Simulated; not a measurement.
# Dielectric response of CaF2 (111) films, part 6 of 6

Aim: the electronic and static ε of fluorite CaF2 (111) from films of several thicknesses in a field.

Plane-wave DFT, PBE, built-in PAW (the session's first sound run).

So far, equivalent conductor thickness p/(ε₀AE) (Å): step 6 (response with the atoms held, 6 atoms, units 2) 3.75; step 22 (12 atoms, units 4, ions relaxed) 12.0; step 27 (15 atoms, units 5) 9.14; step 30 (15 atoms, units 5, ions relaxed) 14.9; step 36 (18 atoms, units 6) 10.9.

## (39) The bulk crystal

This step: plane-wave DFT, PBE, built-in PAW.

System of this step: fluorite CaF2. Symmetry: Fm-3m, No. 225, cubic system. Conventional cell: a = 5.460 Å, b = 5.460 Å, c = 5.460 Å, α = 90.00°, β = 90.00°, γ = 90.00°. Nearest to Ca lie 8 F at 2.36 Å. F has 4 Ca at 2.36 Å nearest. Farther neighbours and most contacts between anions are not listed.

Band edges are better read in the bulk than in a thin slab, where confinement and surface states shift them. The bulk run gives them against its mean potential.

Contents of input.yaml:

```yaml
crystal:
  lattice:
    - [0.0, 2.73, 2.73]
    - [2.73, 0.0, 2.73]
    - [2.73, 2.73, 0.0]
  atoms:
    - { symbol: Ca, position: [0.0, 0.0, 0.0] }
    - { symbol: F, position: [0.25, 0.25, 0.25] }
    - { symbol: F, position: [0.75, 0.75, 0.75] }
kpoints:
  mp_grid: { grid: [10, 10, 10] }
  band_path: { path: [VBM, CBM], npoints: 1 }
hamiltonian:
  xc: pbe
scf:
  occupations: { method: fixed }
  convergence: { dr2_threshold: 1.0e-09 }
output:
  eigenvalues: true
checkpoint:
  write: bulk.run
  compress: false
  write_wavefunctions: false
```

On the command line:

```bash
dft run input.yaml --threads 4 --pin off --max-ram 16384MiB --backend cpu --events-out ev --progress --plain --runs-dir out
```

Numbers of over 12 decimals in the logs are rounded to 6 here.

Output:

```text
[...]
Crystal: 3 atoms, lattice volume = 40.693 Å³
Basis set: ecut = 420 eV, 821 PW (Γ)
Bands: 16, of which v1, the nominal top of the filled ones, is band 12 counted from 1 (11 counted from 0)
Symmetry: 48 space group operations
[...]
k-points: 47 of 1000
[...]
SCF iter   1: F=—  HF=-3439.802923 eV  |F-HF|=—  |Δ(HF+E_count)|=         —  Δρ=9.83e-4  dr2=2.60e-4  ethr=1.77e-3  ⟨swp⟩=4.4  Hψ=3791  notcnv=0  defer=43
[...]
SCF iter   8: F=-3439.803183 eV  HF=-3439.803183 eV  |F-HF|=4.09e-10  |Δ(HF+E_count)|=  8.10e-10  Δρ=1.09e-6  dr2=4.54e-10  ethr=4.17e-12  ⟨swp⟩=4.0  Hψ=2832  notcnv=0
SCF 1 converged in 8 iterations: F = -3439.803183 eV  dr2 = 4.54e-10
[...]
SCF converged after 8 iterations
Free energy (F): -3439.803183 eV
[...]
Internal energy: -3439.803183 eV  (E = F + TS)
E sigma→0 (E₀):  -3439.803183 eV
Fermi energy:    3.336878 eV
[...]
--- Band table (eV; the first three rows and the last of 47) ---
  k-point 0: bands = [... 8 lower, 1.2299, 3.0821, 3.0821, 3.0821, 10.6445, 12.5126, 12.5126, 14.5717]
  k-point 1: bands = [... 8 lower, 1.3134, 2.9621, 3.0352, 3.0352, 10.9066, 12.5339, 12.5339, 14.4719]
  k-point 2: bands = [... 8 lower, 1.5277, 2.6801, 2.9101, 2.9101, 11.5634, 12.5890, 12.5890, 14.2662]
  k-point 46: bands = [... 8 lower, 2.1014, 2.4973, 3.0481, 3.2584, 11.7518, 13.1260, 13.1311, 13.4723]
```

The job ended after 0.99 s (4 threads of Arm Neoverse V1, shared host; peak memory 0.29 GiB).

Numbers from this step:

```yaml
gap_on_the_k_mesh: 7.308 eV
gap_along_the_path: 7.308 eV
smallest_direct_gap_along_the_path: 7.562 eV
gap_the_smaller_of_path_and_mesh: 7.308 eV
```

The gap is 7.31 eV.

## (40) Band edges against the vacuum, levels PBE

This step: plane-wave DFT, PBE, built-in PAW; band edges against the vacuum, bulk levels by PBE.

System of this step: CaF2 (111), 6 units. The cell holds 18 atoms: 12 F and 6 Ca. Its edges and angles: a = 3.861 Å, b = 3.861 Å, c = 35.338 Å, α = 90.0°, β = 90.0°, γ = 120.0°. It derives from CaF2 (fluorite CaF2). Vacuum lies along c.

The averaged potential in the middle of the thickest slab ties the bulk's levels to the vacuum level.

Contents of align.yaml:

```yaml
surface:
  bulk: { run: bulk.run }
  slab: { run: end6.run, axis: 3 }
  face: plus
  period: 3.15233
```

On the command line:

```bash
dft align-bands align.yaml -- --threads 4 --pin off
```

Output:

```text
plus face
ionisation energy 8.109 eV
electron affinity 0.802 eV
  bulk: levels by pbe on the potential of pbe; from 16.09 to 19.25 Å its average varies by 0.2084 eV and climbs by -0.0000; the bulk's density to 1.91 % (its layers are strained against the bulk's: take a thicker slab or side, or run the bulk at their strain)
  vacuum: slopes by 0.0000 eV/Å; line-up 8.2529 eV
  the slab's own level stands -0.043 eV from the bulk's
  of the slab's run: its band edges are its mesh's, and a band can turn off it. A run with kpoints.band_path: { path: [VBM, CBM], npoints: 1 } finds the zone's; the potential's macroscopic average varies by 0.2084 eV from 16.093 to 19.245 Å, more than 0.03 eV: the crystal is too thin there to have an interior, or the window reaches out of it, or the period is not the layers'
```

It took 2.5 s on 4 threads.

This step gave:

```yaml
ionisation_energy: 8.109 eV
electron_affinity: 0.8018 eV
slab_level_shift: -0.04257 eV
```

Check by hand: ionisation energy less affinity, 8.11 − (0.80) = 7.31 eV, is the bulk gap at this level.

The program warns that the averaged potential varies by 0.21 eV in the slab's middle, which these edges carry as an error.

## (41) The bulk with HSE06, k-mesh 6×6×6

This step: plane-wave DFT, HSE06, built-in PAW.

System of this step: fluorite CaF2. Symmetry: Fm-3m, No. 225, cubic system. The conventional cell has a = 5.460 Å, b = 5.460 Å, c = 5.460 Å, α = 90.00°, β = 90.00°, γ = 90.00°. Nearest to Ca lie 8 F at 2.36 Å. F has 4 Ca at 2.36 Å nearest. Farther neighbours and most contacts between anions are not listed.

A hybrid functional removes part of the gap error, and is affordable in the small bulk cell.

input.yaml, the sections that differ from step 39:

```yaml
kpoints:
  mp_grid: { grid: [6, 6, 6] }
hamiltonian:
  xc: hse06
scf:
  occupations: { method: fixed }
  convergence: { dr2_threshold: 1.0e-08 }
checkpoint:
  write: bulk-hse.run
  compress: false
  write_wavefunctions: false
# crystal, output: as in step 39
```

On the command line:

```bash
dft run input.yaml --threads 4 --pin off --max-ram 16384MiB --backend cpu --events-out ev --progress --plain --runs-dir out
```

Output:

```text
[...]
davidson cushion auto → on  (no smearing: the cushion is to keep the highest requested band from converging to the state above it; pin scf.eigensolver.cushion to override)
Crystal: 3 atoms, lattice volume = 40.693 Å³
Basis set: ecut = 420 eV, 821 PW (Γ)
Bands: 16, of which v1, the nominal top of the filled ones, is band 12 counted from 1 (11 counted from 0)
Symmetry: 48 space group operations
[...]
k-points: 16 of 216
[...]
SCF iter   1: F=—  HF=-3439.803315 eV  |F-HF|=—  |Δ(HF+E_count)|=         —  Δρ=5.91e-4  dr2=4.94e-5  ethr=1.77e-3  ⟨swp⟩=2.0  Hψ=1924  notcnv=0
[...]
SCF iter   2: F=-3439.803646 eV  HF=-3439.803561 eV  |F-HF|=8.47e-5  |Δ(HF+E_count)|=   2.46e-4  Δρ=2.65e-4  dr2=4.98e-6  ethr=2.06e-7  ⟨swp⟩=4.7  Hψ=922  notcnv=0
SCF 1 stopped early in 2 iterations: F = -3439.803646 eV  dr2 = 4.98e-6
[...]
Exchange kernel: α = 0.2500, screened, ω = 0.2079 Å⁻¹, Wigner–Seitz truncation, v(0) = 1046.4395 eV·Å³, q-mesh 6×6×6, nearest image of the exchange supercell L = 23.16 Å, pair-density grid 18×18×18, without the augmentation charges, whose exchange is taken in its separable form by FFT convolution over the k-point mesh (sized by the pseudopotential files, 24×24×24 at the most), smooth part of the exact exchange by density-matrix convolution
Frozen-core exchange: fock
SCF iter   1: F=—  HF=-3440.378932 eV  |F-HF|=—  |Δ(HF+E_count)|=         —  Δρ=9.66e-3  dr2=4.72e-2  ethr=2.08e-7  ⟨swp⟩=7.8  Hψ=1501  notcnv=0
[...]
SCF iter   7: F=-3440.370484 eV  HF=-3440.370484 eV  |F-HF|=5.08e-9  |Δ(HF+E_count)|=   3.43e-5  Δρ=1.12e-5  dr2=3.03e-7  ethr=9.57e-10  ⟨swp⟩=5.1  Hψ=1124  notcnv=0
SCF 2 stopped early in 7 iterations: F = -3440.370484 eV  dr2 = 3.03e-7
[...]
hybrid outer 1: dexx = +9.803e-3 eV, tail = 1.43e-5 eV
[...]
Frozen-core exchange: fock
SCF iter   1: F=—  HF=-3440.370645 eV  |F-HF|=—  |Δ(HF+E_count)|=         —  Δρ=7.53e-5  dr2=1.70e-6  ethr=2.98e-7  ⟨swp⟩=3.2  Hψ=696  notcnv=0
[...]
SCF iter   3: F=-3440.370644 eV  HF=-3440.370644 eV  |F-HF|=3.59e-9  |Δ(HF+E_count)|=   1.85e-7  Δρ=3.74e-6  dr2=4.92e-9  ethr=1.43e-10  ⟨swp⟩=4.5  Hψ=815  notcnv=0
SCF 3 converged in 3 iterations: F = -3440.370644 eV  dr2 = 4.92e-9
hybrid outer 2: dexx = +2.885e-7 eV, tail = 1.64e-8 eV, Δε = 9.97e-4 eV (about 3.54e-5 eV left of the loop's levels)
hybrid SCF converged: 2 outer / 10 inner (+2 warm-up), last move |dexx| = 2.88e-7 eV, tail = 1.64e-8 eV
[...]
Free energy (F): -3440.370644 eV
Frozen-core exchange: fock
[...]
Internal energy: -3440.370644 eV  (E = F + TS)
E sigma→0 (E₀):  -3440.370644 eV
Fermi energy:    1.725766 eV
[...]
--- Band table (eV; the first three rows and the last of 16) ---
  k-point 0: bands = [... 8 lower, -0.4672, 1.4586, 1.4586, 1.4586, 11.1022, 13.5369, 13.5369, 15.8086]
  k-point 1: bands = [... 8 lower, -0.2431, 1.1611, 1.3321, 1.3321, 11.7861, 13.5909, 13.5909, 15.5433]
  k-point 2: bands = [... 8 lower, 0.1899, 0.6529, 1.0415, 1.0415, 13.1191, 13.7031, 13.7031, 15.1924]
  k-point 15: bands = [... 8 lower, 0.3017, 0.9876, 1.4227, 1.6611, 12.4338, 14.1085, 14.3098, 14.7206]
```

Run time: 5 s. Hardware: 4 threads; peak memory 1 GiB; 16 s of CPU time.

Numbers from this step:

```yaml
gap_on_the_k_mesh: 9.376 eV
```

The gap is 9.38 eV.

## (42) Band edges against the vacuum, levels HSE06

This step: plane-wave DFT, PBE, built-in PAW; band edges against the vacuum, bulk levels by HSE06.

System of this step: CaF2 (111), 6 units. The cell holds 18 atoms: 12 F and 6 Ca. Its edges and angles: a = 3.861 Å, b = 3.861 Å, c = 35.338 Å, α = 90.0°, β = 90.0°, γ = 120.0°. It derives from CaF2 (fluorite CaF2). Vacuum lies along c.

The same line-up with the hybrid's levels.

Contents of align.yaml:

```yaml
surface:
  bulk: { run: bulk.run, levels_from: { run: bulk-hse.run } }
  slab: { run: end6.run, axis: 3 }
  face: plus
  period: 3.15233
```

On the command line:

```bash
dft align-bands align.yaml -- --threads 4 --pin off
```

Output:

```text
plus face
ionisation energy 9.721 eV
electron affinity 0.344 eV
  bulk: levels by hse06 on the potential of pbe; from 16.09 to 19.25 Å its average varies by 0.2084 eV and climbs by -0.0000; the bulk's density to 1.91 % (its layers are strained against the bulk's: take a thicker slab or side, or run the bulk at their strain)
  vacuum: slopes by 0.0000 eV/Å; line-up 8.2529 eV
  of the bulk's run: of the levels' run: its band edges are its mesh's, and a band can turn off it. A run with kpoints.band_path: { path: [VBM, CBM], npoints: 1 } finds the zone's; its band edges are of a coarser mesh than the slab's or the interface's, whose density can shift them: a run under levels_from is taken as it is
[...]
```

Run time: 0.08 s. Hardware: 4 threads.

Numbers from this step:

```yaml
ionisation_energy: 9.721 eV
electron_affinity: 0.3441 eV
```

Check by hand: ionisation energy less affinity, 9.72 − (0.34) = 9.38 eV, is the bulk gap at this level.

The program warns that the averaged potential varies by 0.21 eV in the slab's middle, which these edges carry as an error.

## (43) The same run with other settings: crystal.symmetry = {"detect": false}

This step: plane-wave DFT, PBE, built-in PAW.

System of this step: CaF2 (111), 2 units. The cell holds 6 atoms: 4 F and 2 Ca. Cell: a = 3.861 Å, b = 3.861 Å, c = 22.728 Å, α = 90.0°, β = 90.0°, γ = 120.0°. It derives from CaF2 (fluorite CaF2). Vacuum lies along c.

A run with a changed input: it repeats the earlier run at 0.05 V/Å, 2 units with crystal.symmetry to detect: false.

Contents of input.yaml:

```yaml
crystal:
  lattice:
    - [3.8608030283, -2.9e-09, 0.0]
    - [-1.9304015116, 3.3435535029, 0.0]
    - [0.0, 0.0, 22.7284987047]
  atoms:
    - { symbol: F, position: [0.6666666667, 0.3333333333, 0.3935778194] }
    - { symbol: Ca, position: [0.3333333333, 0.6666666667, 0.4299850704] }
    - { symbol: F, position: [0.0, 0.0, 0.465935651] }
    - { symbol: F, position: [0.3333333333, 0.6666666667, 0.5340643439] }
    - { symbol: Ca, position: [0.0, 0.0, 0.5700149327] }
    - { symbol: F, position: [0.6666666667, 0.3333333333, 0.6064221826] }
  symmetry: { detect: false }
kpoints:
  mp_grid: { grid: [12, 12, 1] }
hamiltonian:
  xc: pbe
scf:
  occupations: { method: fixed }
  convergence: { dr2_threshold: 1.0e-10 }
efield:
  axis: 3
  dipole_correction: true
  ramp_position: 0.97
  ramp_width: 0.06
  amplitude: 0.05
output:
  write_potential: true
  write_density: true
  volumetric_format: npy
```

On the command line:

```bash
dft run input.yaml --threads 4 --pin off --max-ram 16384MiB --backend cpu --events-out ev --progress --plain --runs-dir out
```

Output:

```text
[...]
Crystal: 6 atoms, lattice volume = 293.398 Å³
Basis set: ecut = 420 eV, 5787 PW (Γ)
Bands: 30, of which v1, the nominal top of the filled ones, is band 24 counted from 1 (23 counted from 0)
Symmetry: 1 space group operations
k-points: 74 of 144 (time reversal used)
[...]
SCF iter   1: F=—  HF=-6882.313778 eV  |F-HF|=—  |Δ(HF+E_count)|=         —  Δρ=6.03e-2  dr2=1.09e1  ethr=3.10e-3  p=0.024 e·Å  D=1.51e-2 V/Å  ΔV_dip=-0.34 eV  dr2_dipole=1.59e-4  V_vac-E_F(+/−)=13.96/13.27 eV  ⟨swp⟩=7.1  Hψ=9364  notcnv=0  defer=267
[...]
SCF iter  12: F=-6879.060347 eV  HF=-6879.060347 eV  |F-HF|=4.00e-11  |Δ(HF+E_count)|=  1.36e-10  Δρ=1.19e-7  dr2=1.10e-11  ethr=1.00e-12  p=0.013 e·Å  D=8.26e-3 V/Å  ΔV_dip=-0.19 eV  dr2_dipole=9.24e-16  V_vac-E_F(+/−)=8.50/7.65 eV  ⟨swp⟩=23.1  Hψ=13351  notcnv=0
SCF 1 converged in 12 iterations: F = -6879.060347 eV  dr2 = 1.10e-11
[...]
SCF converged after 12 iterations
[...]
Free energy (F): -6879.060347 eV
[...]
Internal energy: -6879.060347 eV  (E = F + TS)
E sigma→0 (E₀):  -6879.060347 eV
Fermi energy:    -4.890609 eV
Dipole field:    D = 0.008257 V/Å  (p = 0.013389 e·Å, saw-weighted, corrected)
Work function:   not extracted (applied field tilts the vacuum); planar V_es + V_field profile in the machine report
[...]
--- Band table (eV; the first three rows and the last of 74) ---
  k-point 0: bands = [... 20 lower, -5.2954, -5.1775, -5.0995, -5.0995, 1.6936, 2.1336, 3.1111, 3.7546, ... 2 higher]
  k-point 1: bands = [... 20 lower, -5.2984, -5.1477, -5.1050, -5.1014, 1.8124, 2.2247, 3.2081, 3.7732, ... 2 higher]
  k-point 2: bands = [... 20 lower, -5.2606, -5.1260, -5.1177, -5.0586, 2.1367, 2.4872, 3.4908, 3.6943, ... 2 higher]
  k-point 73: bands = [... 20 lower, -5.3422, -5.2824, -5.0097, -4.8942, 3.2385, 3.6412, 3.9405, 4.1002, ... 2 higher]
```

Wall time 22 s (4 threads); peak memory 0.96 GiB; 89 s of CPU time.

This step gave:

```
gap on the k-mesh       : 6.584 eV
dipole along the normal : 0.01339 e·Å
```

```csv
quantity,this run,earlier run,difference
dipole along the normal (e·Å),0.01339,0.01339,1.2e-8
gap on the k-mesh (eV),6.584,6.584,-4.0e-7
```

Nothing in the table moves by 0.01 in its unit (for the dipole 0.5 % and 5e-5 e·Å).

## (44) The same run with other settings: hamiltonian.dispersion = "d4"

This step: plane-wave DFT, PBE, built-in PAW, but for the change named below.

Another changed input: it repeats the earlier run at 0.05 V/Å, 2 units with hamiltonian.dispersion to d4.

Changes to input.yaml since step 43:

```diff
@@ -12,3 +12,2 @@
     - { symbol: F, position: [0.6666666667, 0.3333333333, 0.6064221826] }
-  symmetry: { detect: false }
 kpoints:
@@ -17,2 +16,3 @@
   xc: pbe
+  dispersion: d4
 scf:
```

Output:

```text
[...]
Crystal: 6 atoms, lattice volume = 293.398 Å³
Basis set: ecut = 420 eV, 5787 PW (Γ)
Bands: 30, of which v1, the nominal top of the filled ones, is band 24 counted from 1 (23 counted from 0)
Symmetry: 6 space group operations
k-points: 19 of 144 (time reversal used)
[...]
SCF iter   1: F=—  HF=-6882.740304 eV  |F-HF|=—  |Δ(HF+E_count)|=         —  Δρ=6.03e-2  dr2=1.09e1  ethr=3.10e-3  p=0.024 e·Å  D=1.51e-2 V/Å  ΔV_dip=-0.34 eV  dr2_dipole=1.60e-4  V_vac-E_F(+/−)=13.96/13.27 eV  ⟨swp⟩=6.8  Hψ=2421  notcnv=0  defer=69
[...]
SCF iter  12: F=-6879.486763 eV  HF=-6879.486763 eV  |F-HF|=1.64e-11  |Δ(HF+E_count)|=  1.40e-10  Δρ=1.21e-7  dr2=1.14e-11  ethr=1.00e-12  p=0.013 e·Å  D=8.26e-3 V/Å  ΔV_dip=-0.19 eV  dr2_dipole=1.28e-15  V_vac-E_F(+/−)=8.50/7.65 eV  ⟨swp⟩=23.8  Hψ=3416  notcnv=0
SCF 1 converged in 12 iterations: F = -6879.486763 eV  dr2 = 1.14e-11
[...]
SCF converged after 12 iterations
[...]
Free energy (F): -6879.486763 eV
[...]
Internal energy: -6879.486763 eV  (E = F + TS)
E sigma→0 (E₀):  -6879.486763 eV
Fermi energy:    -4.890609 eV
Dipole field:    D = 0.008257 V/Å  (p = 0.013389 e·Å, saw-weighted, corrected)
Work function:   not extracted (applied field tilts the vacuum); planar V_es + V_field profile in the machine report
[...]
--- Band table (eV; the first three rows and the last of 19) ---
  k-point 0: bands = [... 20 lower, -5.2954, -5.1775, -5.0995, -5.0995, 1.6936, 2.1336, 3.1111, 3.7546, ... 2 higher]
  k-point 1: bands = [... 20 lower, -5.2984, -5.1477, -5.1050, -5.1014, 1.8124, 2.2247, 3.2081, 3.7732, ... 2 higher]
  k-point 2: bands = [... 20 lower, -5.2606, -5.1260, -5.1177, -5.0586, 2.1367, 2.4872, 3.4908, 3.6943, ... 2 higher]
  k-point 18: bands = [... 20 lower, -5.1817, -5.1422, -5.1223, -4.9254, 3.5098, 3.7779, 3.8353, 4.0913, ... 2 higher]
```

The job ended after 6 s (4 threads; peak memory 0.57 GiB).

```csv
quantity,this run,earlier run,difference
dipole along the normal (e·Å),0.01339,0.01339,0
gap on the k-mesh (eV),6.584,6.584,0
```

Nothing in the table moves by 0.01 in its unit (for the dipole 0.5 % and 5e-5 e·Å).

## (45) What came out

```
electronic ε from the thickness series : 2.26
static ε from the thickness series     : 9.14
local electronic ε, middle of 6 units  : 2.26
ionisation energy, levels by PBE       : 8.11 eV
electron affinity, levels by PBE       : 0.802 eV
ionisation energy, levels by HSE06     : 9.72 eV
electron affinity, levels by HSE06     : 0.344 eV
```

What this shows: The films give an electronic ε of 2.26 and a static ε of 9.14. The slope of the series and the field inside the thickest film give 2.26 and 2.26, in agreement. Ions raise ε from 2.26 to 9.14. HSE06 levels deepen the valence edge by 1.61 eV on the same PBE surface dipole. The alignment warns that the averaged potential still varies by 0.21 eV in the slab's middle, which the band edges carry as an error. The in-plane lattice constants are held at typed bulk values. Semilocal functionals tend to overestimate the electronic ε a little.

Comparison with the measured values:

```
                                                                  quantity  measured  PBE, slope of the films
static dielectric constant (real relative permittivity at 29.25 GHz, 15 K)     6.483           9.14 (+41.0 %)
```

Measured values from arxiv:1209.0110 (2012).

**Verdict.** The static dielectric constant is off by +41.0 %: a clear miss. The grades are ours: good and fair within 10 and 25 % for the static dielectric constant. For static dielectric constant the calculation has a static lattice, without zero-point motion or thermal motion (measured at up to 15 K).

[Logs are printed without paths, hosts, clocks, repeated set-up lines and the standing remarks that a program may print on its own settings, such as how far it seeks lower states.]

[Hosts, paths, dates, database ids (printed as entryN), source tags and the programs' standing remarks are cut or masked in the printed files.]

[Maps of the electrostatic potential energy from the program leave out the sawtooth potential of an applied field or a dipole correction, so their vacuum need not be flat; planar profiles and work functions include it.]
